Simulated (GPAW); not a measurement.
The Li K edge of atom 2 in Li2Se (Fm-3m), with 4 Se at 2.60 Å (tetrahedral, site symmetry -43m), was computed in 2 ways: full core hole (charged cell) and no core hole. Program and functional: GPAW, LDA, Gaussian full width 0.9 eV up to 4 eV, rising linearly to 3.5 eV at 25 eV; cells of 3 and 18 atoms (the run without a hole in the smaller).

Each run is counted from its own lowest empty level or Fermi level and scaled to a mean of 1 over its first 20 eV.

```
E (eV)  run 1  run 2
  -2.0   0.00   0.00
  -1.4   0.00   0.00
  -0.8   0.02   0.01
  -0.2   0.27   0.04
   0.4   1.03   0.04
   1.0   3.00   0.27
   1.6   2.91   0.49
   2.2   2.13   0.42
   2.8   1.95   1.07
   3.4   0.98   1.18
   4.0   0.76   1.24
   4.6   0.89   2.24
   5.2   1.02   1.05
   5.8   0.98   0.31
   6.4   1.08   0.30
   7.0   1.15   0.44
   7.6   1.26   0.91
   8.2   1.37   1.48
   8.8   1.51   1.78
   9.4   1.47   1.82
  10.0   1.16   1.77
  10.6   0.85   1.61
  11.2   0.67   1.64
  11.8   0.52   1.86
  12.4   0.39   1.84
  13.0   0.33   1.46
  13.6   0.33   1.13
  14.2   0.36   0.98
  14.8   0.38   0.84
  15.4   0.41   0.65
  16.0   0.46   0.52
  16.6   0.53   0.51
  17.2   0.60   0.55
  17.8   0.64   0.59
  18.4   0.66   0.61
  19.0   0.66   0.67
  19.6   0.66   0.77
  20.2   0.66   0.90
  20.8   0.67   0.98
  21.4   0.67   1.00
  22.0   0.65   0.95
  22.6   0.61   0.87
  23.2   0.55   0.79
  23.8   0.49   0.71
  24.4   0.44   0.66
  25.0   0.41   0.63
  25.6   0.40   0.61
  26.2   0.40   0.60
  26.8   0.40   0.58
  27.4   0.41   0.55
  28.0   0.41   0.51
  28.6   0.42   0.49
  29.2   0.42   0.48
  29.8   0.43   0.48
  30.4   0.43   0.49
  31.0   0.43   0.50
  31.6   0.42   0.50
```

Which run is which?

Run 1: full core hole (charged cell) (area from −2 to 6 eV 9.5, main maxima 1.3 eV (3.45), 2.5 eV (2.20), 9.0 eV (1.53) and 21.1 eV (0.67)). Run 2: no core hole (area from −2 to 6 eV 5.0, main maxima 1.5 eV (0.51), 3.1 eV (1.34), 4.6 eV (2.24), 9.4 eV (1.82) and 12.1 eV (1.91)). With each curve scaled to its own mean, the area from −2 to 6 eV with the hole is 9.5 against 5.0, and the centre of weight from −1 to 20 eV moves by -2.8 eV: the hole pulls the absorber's empty states down.

Measured cost of the runs behind these results (GPAW, LDA, Li2Se, cutoff 500 eV), all on 4 MPI ranks of Arm Neoverse V2, shared host:

| run | atoms | k-mesh | spectrum's k-mesh | empty bands | core hole | wall time |
| --- | --- | --- | --- | --- | --- | --- |
| SCF | 3 | 7×7×7 | – | – | – | 3.3 s |
| core-level spectrum | 3 | 7×7×7 | 4×4×4 | 36 | – | 14 s |
| core-level spectrum | 18 | 2×2×2 | 2×3×3 | 196 | FCH | 2 min |

[Banner, clock and machine lines of the logs are left out without a mark of their own.]

[Logs are printed without paths, hosts, clocks, repeated set-up lines and the standing remarks that a program may print on its own settings, such as how far it seeks lower states.]

[Hosts, paths, dates, database ids (printed as entryN), source tags and the programs' standing remarks are cut or masked in the printed files.]

[Lists of maxima count a maximum above −3 eV only where it reaches 4 % of the highest in the window and stands out from its surroundings by 2 % of it (1.5 % where it reaches 55 %); shoulders and weaker maxima are passed over, and of the rest the first, up to two pre-edge ones and the few strongest are named.]
